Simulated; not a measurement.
# H_i (bond centre, by O) in HfO2 (P2_1/c), charge 0

How does the lattice of HfO2 (P2_1/c) respond to H_i (bond centre, by O) at charge 0, and which states lie at the filling edge? The model is a cell of 96 host atoms with 1 H put in.

Calculated with an electronic-structure code; plane-wave PAW DFT, r2SCAN; relaxation and single points of a defect supercell.

## 1. Starting point

The cell holds 97 atoms: 32 Hf, 64 O and 1 H. Its edges and angles: a = 10.229 Å, b = 10.363 Å, c = 10.593 Å, α = 90.0°, β = 99.5°, γ = 90.0°. It derives from HfO2 (space group P2_1/c). Nearest the centre at fractional (0.586, 0.657, 0.389): H97 at 0.00 Å, Hf73 at 1.02 Å, O84 at 1.02 Å, O91 at 2.17 Å, O35 at 2.24 Å, O81 at 2.27 Å, O78 at 2.57 Å, Hf88 at 2.66 Å.

Known beforehand: the electronic dielectric constant, principal values (4.69, 5.07, 5.10), and the static one, principal values (14.94, 18.84, 20.97), from a response run on this crystal (DFPT, PBEsol) at that run's own cell.

The cell's shortest repeat is 10.2 Å.

Spin is on, and the cell's moment is fixed at 1 μB.

## 2. Geometry, r2SCAN

Each atom starts 0.05 Å or so off its site in a random direction. Forces are taken at one point at (¼, ¼, ¼). The electron count is odd, so at least one spin is unpaired; this run locks the moment at 1 μB.

Contents of q0_M1.relax/input.yaml:

```yaml
crystal:
  lattice:
    - [5.1147261, 0.0, 0.00439019]
    - [0.0, 5.18131446, 0.0]
    - [-0.87521973, 0.0, 5.22383692]
  atoms:
    - { symbol: Hf, position: [0.27617736, 0.45817268, 0.70826145] }
    - { symbol: Hf, position: [0.72382264, 0.95817268, 0.79173855] }
    - { symbol: Hf, position: [0.72382264, 0.54182732, 0.29173855] }
    - { symbol: Hf, position: [0.27617736, 0.04182732, 0.20826145] }
    - { symbol: O, position: [0.44799702, 0.74237159, 0.97842199] }
    - { symbol: O, position: [0.55200298, 0.24237159, 0.52157801] }
    - { symbol: O, position: [0.55200298, 0.25762841, 0.02157801] }
    - { symbol: O, position: [0.44799702, 0.75762841, 0.47842199] }
    - { symbol: O, position: [0.06994267, 0.3334755, 0.34426316] }
    - { symbol: O, position: [0.93005733, 0.8334755, 0.15573684] }
    - { symbol: O, position: [0.93005733, 0.6665245, 0.65573684] }
    - { symbol: O, position: [0.06994267, 0.1665245, 0.84426316] }
  supercell: [2, 2, 2]
  defects:
    - { interstitial: { symbol: H, position: [0.586124, 0.656826, 0.38854] } }
basis:
  ecutwfc: 500
  xc_grid: 2
hamiltonian:
  xc: r2scan
  pseudopotentials: { kind: paw, paw: { folder: soft_1 } }
kpoints:
  mp_grid: { grid: [1, 1, 1], shift: [0.25, 0.25, 0.25] }
magnetization:
  spin_polarized: true
  initial_magnetization: 1
  spin_locking: { lock_magnetization: hard }
scf:
  occupations: { method: fixed }
  max_iter: 100
output:
  forces: true
  charged_corrections:
    epsilon: [[5.04, 0.0, 0.14], [0.0, 5.07, 0.0], [0.14, 0.0, 4.75]]
    static_epsilon: [[20.65, 0.0, 1.35], [0.0, 18.84, 0.0], [1.35, 0.0, 15.26]]
relax:
  f_tol: 0.02
  max_steps: 80
  random_displacement: { amplitude: 0.05, seed: 6819 }
checkpoint:
  write: "../q0_M1.relax.run"
  compress: false
  write_wavefunctions: true
  write_every: 100000
```

Started as:

```sh
$ dft run input.yaml --threads 6 --pin off --max-ram 37683MiB --backend cuda --events-out ev --progress --plain --runs-dir out
```

Numbers of over 12 decimals in the logs are rounded to 6 here.

What it wrote:

```text
[... repeated set-up lines and file paths are left out, and long positions are rounded to six places ...]
Warning: This run holds its total moment fixed (magnetization.spin_locking.lock_magnetization: hard) and mixes its density by anderson or broyden (scf.mixing.algorithm, typed or taken by auto). [...]
Engine: dft, x86_64-unknown-linux-gnu
Pseudopotentials: kind: paw
Pseudopotential: Hf, paw, valence charge 26, recommended cutoff 500 eV (meta_gga), soft_1/Hf.paw
Pseudopotential: O, paw, valence charge 6, recommended cutoff 500 eV (meta_gga), soft_1/O.paw
Pseudopotential: H, paw, valence charge 1, recommended cutoff 500 eV (meta_gga), soft_1/H.paw
Functional definition: r2SCAN
  parameter k0 = 0.174
  parameter k1 = 0.065
  parameter a1 = 4.9479
  exchange = r2scan_x(k0 = k0, k1 = k1, a1 = a1)
  correlation = r2scan_c
device memory: the entry about to start is reckoned to put 11.6 GiB on a device that reports 54.3 GiB free
GPU FFT provider: cuFFT
GPU libraries: cuBLAS 13.8.2, cuFFT 12.4.0, cuSOLVER 12.3.4
Crystal: 97 atoms, lattice volume = 1107.655 Å³
Basis set: ecut = 500 eV, 28081 PW (Γ), exchange–correlation on 150×160×160 points (8 copies of the dense FFT grid, shifted against one another)
Bands: 731, of which v1, the nominal top of the filled ones, is band 609 counted from 1 (608 counted from 0)
Symmetry: 1 space group operations
k-points: 1
Non-local potential: Hf, projectors of the file, l = 0: 3, l = 1: 2, l = 2: 2, l = 3: 3
Non-local potential: O, projectors of the file, l = 0: 2, l = 1: 2, l = 2: 1
Non-local potential: H, projectors of the file, l = 0: 2, l = 1: 1
PAW form: soft (Blöchl's): semilocal exchange-correlation on the pseudo side does not see the compensation charge
PAW frozen core: Hf, regenerated for the run's functional (the file was generated under x = pbe(κ = 0.804, μ = 0.219515), c = pbe(β = 0.066725))
PAW frozen core: O, regenerated for the run's functional (the file was generated under x = pbe(κ = 0.804, μ = 0.219515), c = pbe(β = 0.066725))
PAW one-centre angular grid: Hf, 974 points (default); XC on 224 Gauss nodes
PAW one-centre angular grid: O, 302 points (default); XC on 160 Gauss nodes
PAW one-centre angular grid: H, 302 points (default); XC on 160 Gauss nodes
Initial density: superposition of atomic densities (chi_scale 0.1, normalization cell, long waves kept (reshape's long-wave potential 0.06 eV rms))
Starting moments: Σ|m| = 1 μB on 97 of 97 sites
Initial wavefunctions: pseudopotential atomic-orbital guess
GPU buffer pool allocated for 480000 grid points (all kernels)
GPU transforms: local potential: pruned to the plane-wave sphere, on 75×75×80; band sums: pruned to the plane-wave sphere, on 75×80×80
Functional: x = r2scan, c = r2scan; τ floored in thin density (d = 2e-4 eV/Å³)
SCF iter   1: F=—  HF=-540077.929879 eV  |F-HF|=—  |Δ(HF+E_count)|=         —  Δρ=4.64e-2 (↑4.64e-2 ↓4.61e-2)  dr2=7.63e1  dr2_τ=1.46e0  dr2_m=1.98e-1  M=1.000 μB ∫|m|=1.088 μB  β_m=1.20  ethr=3.10e-3  ⟨swp⟩=5.0  Hψ=5124  notcnv=0  defer=236
preconditioner: auto → Resta (q_TF=auto, 2.771 Å⁻¹)  ε∞=4.6  [insulator: Δε(μ)=0.086 eV  Ē_g=20.028 eV  n_scr=414 (ndim 8)  ℏωp=37.9 eV  f_vac=0.008  ε∞_Penn≈4.6]
spin=Collinear: Resta preconditioning applied to the charge; magnetization (m = ρ↑ − ρ↓) channel mixes plain (no charge-response kernel on spin).
SCF iter   2: F=—  HF=-540070.095847 eV  |F-HF|=—  |Δ(HF+E_count)|=    7.83e0  Δρ=3.11e-2 (↑3.11e-2 ↓3.11e-2)  dr2=3.53e1  dr2_τ=4.61e-1  dr2_m=4.61e-3  M=1.000 μB ∫|m|=1.124 μB  β_m=1.20  ethr=3.10e-3  ⟨swp⟩=3.0  Hψ=2854  notcnv=0  defer=238  κ⁻¹=1.0e0(r=1)
SCF iter   3: F=—  HF=-540067.275978 eV  |F-HF|=—  |Δ(HF+E_count)|=    2.82e0  Δρ=1.42e-2 (↑1.41e-2 ↓1.42e-2)  dr2=8.35e0  dr2_τ=1.47e-1  dr2_m=7.25e-3  M=1.000 μB ∫|m|=1.100 μB  β_m=1.20  ethr=2.90e-3  ⟨swp⟩=3.0  Hψ=3239  notcnv=0  defer=237  κ⁻¹=1.2e-1(r=2)
SCF iter   4: F=—  HF=-540066.341485 eV  |F-HF|=—  |Δ(HF+E_count)|=   9.34e-1  Δρ=5.08e-3 (↑5.04e-3 ↓5.08e-3)  dr2=1.16e0  dr2_τ=1.25e-2  dr2_m=4.46e-3  M=1.000 μB ∫|m|=1.073 μB  β_m=1.20  ethr=6.86e-4  ⟨swp⟩=3.0  Hψ=2822  notcnv=0  defer=241  κ⁻¹=1.4e-2(r=3)
SCF iter   5: F=—  HF=-540066.580689 eV  |F-HF|=—  |Δ(HF+E_count)|=   2.39e-1  Δρ=3.50e-3 (↑3.50e-3 ↓3.45e-3)  dr2=4.20e-1  dr2_τ=7.97e-3  dr2_m=4.04e-3  M=1.000 μB ∫|m|=1.075 μB  β_m=1.20  ethr=9.55e-5  ⟨swp⟩=3.5  Hψ=2645  notcnv=0  defer=241  κ⁻¹=5.5e-3(r=4)
SCF iter   6: F=—  HF=-540066.756888 eV  |F-HF|=—  |Δ(HF+E_count)|=   1.76e-1  Δρ=2.07e-3 (↑2.07e-3 ↓1.88e-3)  dr2=1.46e-1  dr2_τ=1.89e-3  dr2_m=1.69e-3  M=1.000 μB ∫|m|=1.081 μB  β_m=1.20  ethr=3.45e-5  ⟨swp⟩=5.0  Hψ=2843  notcnv=0  defer=241  κ⁻¹=8.5e-4(r=5)
SCF iter   7: F=—  HF=-540066.739172 eV  |F-HF|=—  |Δ(HF+E_count)|=   1.77e-2  Δρ=1.75e-3 (↑1.75e-3 ↓1.44e-3)  dr2=8.90e-2  dr2_τ=1.11e-3  dr2_m=6.93e-4  M=1.000 μB ∫|m|=1.074 μB  β_m=1.20  ethr=1.20e-5  ⟨swp⟩=3.0  Hψ=2848  notcnv=0  defer=241  κ⁻¹=4.5e-4(r=6)
SCF iter   8: F=—  HF=-540066.743476 eV  |F-HF|=—  |Δ(HF+E_count)|=   4.30e-3  Δρ=1.26e-3 (↑1.26e-3 ↓8.39e-4)  dr2=3.04e-2  dr2_τ=3.88e-4  dr2_m=1.23e-3  M=1.000 μB ∫|m|=1.076 μB  β_m=1.20  ethr=7.31e-6  ⟨swp⟩=4.5  Hψ=3608  notcnv=0  defer=241  κ⁻¹=7.4e-5(r=7)
SCF iter   9: F=—  HF=-540066.748547 eV  |F-HF|=—  |Δ(HF+E_count)|=   5.07e-3  Δρ=1.23e-3 (↑1.23e-3 ↓7.55e-4)  dr2=2.80e-2  dr2_τ=2.41e-4  dr2_m=6.91e-4  M=1.000 μB ∫|m|=1.077 μB  β_m=1.20  ethr=2.50e-6  ⟨swp⟩=3.5  Hψ=3030  notcnv=0  defer=241  κ⁻¹=2.5e-5(r=8)
SCF iter  10: F=—  HF=-540066.745839 eV  |F-HF|=—  |Δ(HF+E_count)|=   2.71e-3  Δρ=1.15e-3 (↑1.15e-3 ↓7.33e-4)  dr2=2.52e-2  dr2_τ=1.90e-4  dr2_m=5.12e-4  M=1.000 μB ∫|m|=1.080 μB  β_m=1.20  ethr=2.30e-6  ⟨swp⟩=3.5  Hψ=3605  notcnv=0  defer=241  κ⁻¹=1.7e-5(r=8)
SCF iter  11: F=—  HF=-540066.751363 eV  |F-HF|=—  |Δ(HF+E_count)|=   5.52e-3  Δρ=9.69e-4 (↑9.69e-4 ↓6.85e-4)  dr2=1.82e-2  dr2_τ=1.61e-4  dr2_m=4.24e-4  M=1.000 μB ∫|m|=1.084 μB  β_m=1.20  ethr=2.07e-6  ⟨swp⟩=4.0  Hψ=3639  notcnv=0  defer=241  κ⁻¹=1.8e-5(r=8)
SCF iter  12: F=—  HF=-540066.743417 eV  |F-HF|=—  |Δ(HF+E_count)|=   7.95e-3  Δρ=1.13e-3 (↑1.13e-3 ↓4.36e-4)  dr2=1.73e-2  dr2_τ=4.09e-4  dr2_m=2.05e-3  M=1.000 μB ∫|m|=1.078 μB  β_m=1.20  ethr=1.50e-6  ⟨swp⟩=3.0  Hψ=3802  notcnv=0  defer=241  κ⁻¹=1.3e-4(r=8)
SCF iter  13: F=—  HF=-540066.760020 eV  |F-HF|=—  |Δ(HF+E_count)|=   1.66e-2  Δρ=6.64e-4 (↑6.64e-4 ↓4.19e-4)  dr2=7.00e-3  dr2_τ=8.93e-5  dr2_m=4.19e-4  M=1.000 μB ∫|m|=1.086 μB  β_m=1.20  ethr=1.42e-6  ⟨swp⟩=4.5  Hψ=3674  notcnv=0  defer=241  κ⁻¹=2.6e-4(r=8)
[...]
relax step  10: F+E_penalty+E_count = -540082.26229443 eV  Δ(F+E_penalty+E_count) = -1.842e-2 eV  max|allowed force component| = 3.106e-1 eV/Å  Δτ_max = 0.0386 Å  (6 SCF iters, dr2 threshold 5.24e-5 eV, accepted)
relax step  11: F+E_penalty+E_count = -540082.27052916 eV  Δ(F+E_penalty+E_count) = -8.235e-3 eV  max|allowed force component| = 9.233e-2 eV/Å  Δτ_max = 0.0196 Å  (5 SCF iters, dr2 threshold 5.42e-5 eV, accepted)
relax step  12: F+E_penalty+E_count = -540082.27226806 eV  Δ(F+E_penalty+E_count) = -1.739e-3 eV  max|allowed force component| = 4.697e-2 eV/Å  Δτ_max = 0.0182 Å  (7 SCF iters, dr2 threshold 7.53e-7 eV, accepted)
SCF iter   1: F=—  HF=-540082.265465 eV  |F-HF|=—  |Δ(HF+E_count)|=         —  Δρ=1.13e-4 (↑1.13e-4 ↓1.08e-4)  dr2=2.79e-4  dr2_τ=6.00e-4  dr2_m=9.23e-6  M=1.000 μB ∫|m|=1.066 μB  β_m=1.20  ethr=3.50e-7  ⟨swp⟩=5.0  Hψ=3351  notcnv=0  defer=241
SCF iter   2: F=—  HF=-540082.265965 eV  |F-HF|=—  |Δ(HF+E_count)|=   4.99e-4  Δρ=7.64e-5 (↑7.64e-5 ↓7.39e-5)  dr2=1.46e-4  dr2_τ=2.31e-6  dr2_m=2.65e-7  M=1.000 μB ∫|m|=1.066 μB  β_m=1.20  ethr=2.29e-8  ⟨swp⟩=2.5  Hψ=2841  notcnv=0  defer=235  κ⁻¹=1.0e0(r=1)
SCF iter   3: F=—  HF=-540082.272679 eV  |F-HF|=—  |Δ(HF+E_count)|=   6.71e-3  Δρ=4.29e-5 (↑4.12e-5 ↓4.29e-5)  dr2=4.39e-5  dr2_τ=6.90e-7  dr2_m=1.15e-7  M=1.000 μB ∫|m|=1.066 μB  β_m=1.20  ethr=1.20e-8  ⟨swp⟩=2.0  Hψ=2301  notcnv=0  defer=235  κ⁻¹=5.6e-2(r=2)
SCF iter   4: F=—  HF=-540082.272683 eV  |F-HF|=—  |Δ(HF+E_count)|=   4.14e-6  Δρ=1.72e-5 (↑1.67e-5 ↓1.72e-5)  dr2=6.29e-6  dr2_τ=1.13e-7  dr2_m=6.26e-8  M=1.000 μB ∫|m|=1.066 μB  β_m=1.20  ethr=3.61e-9  ⟨swp⟩=2.5  Hψ=2634  notcnv=0  defer=235  κ⁻¹=2.8e-3(r=3)
SCF iter   5: F=—  HF=-540082.272685 eV  |F-HF|=—  |Δ(HF+E_count)|=   1.44e-6  Δρ=9.34e-6 (↑9.34e-6 ↓9.21e-6)  dr2=2.08e-6  dr2_τ=3.34e-8  dr2_m=1.17e-8  M=1.000 μB ∫|m|=1.066 μB  β_m=1.20  ethr=5.17e-10  ⟨swp⟩=3.0  Hψ=2488  notcnv=0  defer=235  κ⁻¹=8.0e-4(r=4)
SCF iter   6: F=—  HF=-540082.272685 eV  |F-HF|=—  |Δ(HF+E_count)|=   5.50e-7  Δρ=3.49e-6 (↑3.37e-6 ↓3.49e-6)  dr2=4.12e-7  dr2_τ=5.72e-9  dr2_m=6.13e-9  M=1.000 μB ∫|m|=1.066 μB  β_m=1.20  ethr=1.71e-10  ⟨swp⟩=3.0  Hψ=2443  notcnv=0  defer=235  κ⁻¹=2.4e-4(r=5)
SCF iter   7: F=-540082.272685 eV  HF=-540082.272685 eV  |F-HF|=8.73e-9  |Δ(HF+E_count)|=   7.12e-8  Δρ=1.82e-6 (↑1.82e-6 ↓1.73e-6)  dr2=9.40e-8  dr2_τ=1.27e-9  dr2_m=7.60e-10  M=1.000 μB ∫|m|=1.066 μB  ethr=8.22e-12  ⟨swp⟩=3.0  Hψ=5215  notcnv=0
SCF 13 converged in 7 iterations: F = -540082.272685 eV  dr2 = 9.40e-8
relax step  13: F+E_penalty+E_count = -540082.27268536 eV  Δ(F+E_penalty+E_count) = -4.173e-4 eV  max|allowed force component| = 1.872e-2 eV/Å  Δτ_max = 0.0082 Å  (7 SCF iters, accepted)
NSCF: frozen V_eff on 1 k-points
the band table was solved once a step of the walk had ended and its energy, with any forces and stress, was formed, with the checks that follow a solve (6021 applications of the Hamiltonian). They found nothing against the state; [...]
iter 1 solved again at ethr=7.76e-12 eV; its pass at ethr=3.10e-3 eV (dr2=9.44e-8 eV) is discarded
SCF iter   1: F=—  HF=-540082.272685 eV  |F-HF|=—  |Δ(HF+E_count)|=         —  Δρ=1.82e-6 (↑1.82e-6 ↓1.73e-6)  dr2=9.40e-8  dr2_τ=1.27e-9  dr2_m=7.61e-10  M=1.000 μB ∫|m|=1.066 μB  β_m=1.20  ethr=7.76e-12  ⟨swp⟩=2.0  Hψ=5275  notcnv=0
SCF iter   2: F=-540082.272685 eV  HF=-540082.272685 eV  |F-HF|=1.36e-8  |Δ(HF+E_count)|=   1.27e-8  Δρ=1.31e-6 (↑1.30e-6 ↓1.31e-6)  dr2=5.26e-8  dr2_τ=6.82e-10  dr2_m=2.61e-11  M=1.000 μB ∫|m|=1.066 μB  ethr=7.72e-12  ⟨swp⟩=3.0  Hψ=3838  notcnv=0
SCF 14 converged in 2 iterations: F = -540082.272685 eV  dr2 = 5.26e-8
NSCF: frozen V_eff on 1 k-points
the band table was solved once a step of the walk had ended and its energy, with any forces and stress, was formed, with the checks that follow a solve (4558 applications of the Hamiltonian). They found nothing against the state; [...]
SCF converged after 2 iterations
Stability not checked: this state was not tested for a lower state beside it, because the mixer in use, unlike msr1, does not test its closes by its own steps (another_mixer; see scf.mixing.algorithm and scf.lower_state_search)
Magnetization: 1.0000 μB (609.0000 up, 608.0000 down)
Absolute magnetization: 1.0758 μB (∫|ρ↑−ρ↓|, with the PAW one-centre terms)
Spin contamination: 0.0022 ħ² per cell (⟨S²⟩ above its minimum at these occupations)
Per-site moments (μB) at R_I (Å): [(0.000329796, 0.833257), (0.010366, 0.848411), (0.000334234, 0.843210), [... 94 left out ...]
Free energy (F): -540082.272685 eV
Harris-Foulkes:  -540082.272685 eV  (|F-HF|=1.36e-8)
Internal energy: -540082.272685 eV  (E = F + TS)
E sigma→0 (E₀):  -540082.272685 eV
Fermi energy:    16.445630 (↑ 16.445630, ↓ 12.518750) eV
--- Per-component energies (eV) ---
  E_band       = -2216.128410
  E_kinetic    = 23881.840418
  E_local      = -236577.146271  (includes V_loc(G=0)·N_el)
  E_nonlocal   = 5273.092675
  E_hartree    = 112488.979486
  E_xc         = -12641.957094
  E_vxc        = -15561.208608  (∫ρ·V_xc dr)
  E_paw        = -257705.036677  (= ΣΔE_a)
  E_vpaw       = -5071.876858  (= ΣTr[D̂ρ^β])
  E_aug_tail   = 0.020175  (compensation charges beyond the density's cutoff)
  E_vtau       = 861.190337  (kinetic-family band-sum trace: ∫τ·v_τ [+ j·A + Jᵃ·Aᵃ] dr)
  E_ewald      = -174810.310897
  E_core_change = 8.245500  (= ΣΔE_core)
  E_smearing   = -0.000000  (= −TS)
  E_closure    = 0.000000  (closes the sum)
  Σ components = -540082.272685   (vs F -540082.272685, Δ=0.00e0)
--- Forces (eV/Å), atoms counted from 1 ---
  atom   1  Hf    -0.00262259    -0.00306035     0.00085168
  atom   2  Hf    -0.00542416     0.00684165     0.00519947
  [... 32 atoms left out ...]
  atom  35  O     -0.00460897     0.00435265    -0.00235349
  [... 37 atoms left out ...]
  atom  73  Hf    -0.00343906    -0.01877905    -0.00345625
  [... 3 atoms left out ...]
  atom  77  O     -0.00239890     0.00517039     0.00454495
  atom  78  O      0.00773227     0.00371055    -0.00319793
  [... 2 atoms left out ...]
  atom  81  O     -0.00428459    -0.00764312     0.00764950
  [... 2 atoms left out ...]
  atom  84  O      0.00317490     0.00956289     0.00476925
  [... 3 atoms left out ...]
  atom  88  Hf    -0.00392094     0.00080314     0.00049545
  [... 2 atoms left out ...]
  atom  91  O      0.00486359     0.00300567    -0.00018401
  [... 5 atoms left out ...]
  atom  97  H     -0.00016641    -0.00253508    -0.00279314
  max |Σ_I F_I| component: 3.04e-3 eV/Å
--- Band table (eV) ---
  k-point 0 ↑: bands = ["-49.4675", "-49.4078", "-49.3658", "-49.3596", [... 723 left out ...] "21.8562", "21.8740", "21.9092", "22.0292"]
  k-point 0 ↓: bands = ["-49.4622", "-49.3959", "-49.3653", "-49.3593", [... 723 left out ...] "21.8669", "21.8855", "21.9190", "22.0422"]
--- Relaxed structure (13 steps of the walk, 13 accepted, 0 SCFs on fresh bases) ---
  F+E_penalty+E_count = -540082.27268536 eV   max|allowed force component| = 1.872e-2 eV/Å
  atoms:
    - { symbol: Hf, position: [0.135181, 0.228260, 0.354356] }
    - { symbol: Hf, position: [0.348401, 0.474877, 0.397380] }
    [... 32 atoms left out ...]
    - { symbol: O, position: [0.466424, 0.831486, 0.330619] }
    [... 37 atoms left out ...]
    - { symbol: Hf, position: [0.645312, 0.733548, 0.347011] }
    [... 3 atoms left out ...]
    - { symbol: O, position: [0.725369, 0.873575, 0.488603] }
    - { symbol: O, position: [0.791081, 0.627727, 0.254801] }
    [... 2 atoms left out ...]
    - { symbol: O, position: [0.538528, 0.674988, 0.168461] }
    [... 2 atoms left out ...]
    - { symbol: O, position: [0.528187, 0.578935, 0.419084] }
    [... 3 atoms left out ...]
    - { symbol: Hf, position: [0.638439, 0.519215, 0.609703] }
    [... 2 atoms left out ...]
    - { symbol: O, position: [0.769861, 0.630485, 0.509899] }
    [... 5 atoms left out ...]
    - { symbol: H, position: [0.579443, 0.528875, 0.358786] }
```

The job ended after 46 s (1 × NVIDIA H100 80GB HBM3 with 6 threads of AMD EPYC 7R13 (Zen 3), shared host; peak memory 4.3 GiB).

The steps of the relaxation:

```csv
step,energy less that of the first step (eV),largest force component (eV/Å)
1,0.0000,34.8224
2,-10.2868,10.4241
3,-12.9093,3.4168
4,-13.8303,1.9948
5,-14.3864,1.6868
6,-14.8642,1.4333
7,-15.2968,0.6737
8,-15.4457,0.3719
9,-15.4760,0.4146
10,-15.4944,0.3106
11,-15.5026,0.0923
12,-15.5043,0.0470
13,-15.5048,0.0187
```

The atoms that moved most (Å, from the sites as typed, ahead of the random displacement, the mean shift of all atoms taken out):

```csv
atom,dx,dy,dz,length
H97,-0.014,-1.329,-0.310,1.364
O78,0.167,0.065,-0.062,0.190
Hf2,-0.138,-0.046,0.016,0.147
Hf73,0.089,0.043,-0.074,0.123
O81,0.045,0.083,-0.038,0.101
O84,-0.062,-0.048,-0.031,0.084
O33,0.050,0.054,-0.028,0.078
O5,-0.056,-0.016,0.025,0.063
```

The largest force component ends at 0.0187 eV/Å, within the tolerance of 0.02 eV/Å. The energy fell by 15.50 eV, counted from the randomly displaced start.

Neighbours of H97 at the end:

```csv
atom,distance (Å)
O84,1.031
Hf73,2.235
O11,2.303
O53,2.430
O81,2.501
Hf2,2.527
O91,2.538
Hf88,2.629
O56,2.650
```

[end of part 1 of 2]

[Logs are printed without paths, hosts, clocks, repeated set-up lines and the standing remarks that a program may print on its own settings, such as how far it seeks lower states.]

[Hosts, paths, dates, database ids (printed as entryN), source tags and the programs' standing remarks are cut or masked in the printed files.]

[A defect's name tells the site on which it was built; relaxed atoms can leave that site.]

[For some hosts the program warned that the k-mesh of the response run may be too coarse for force constants and the static dielectric constant; such warnings are not shown here.]
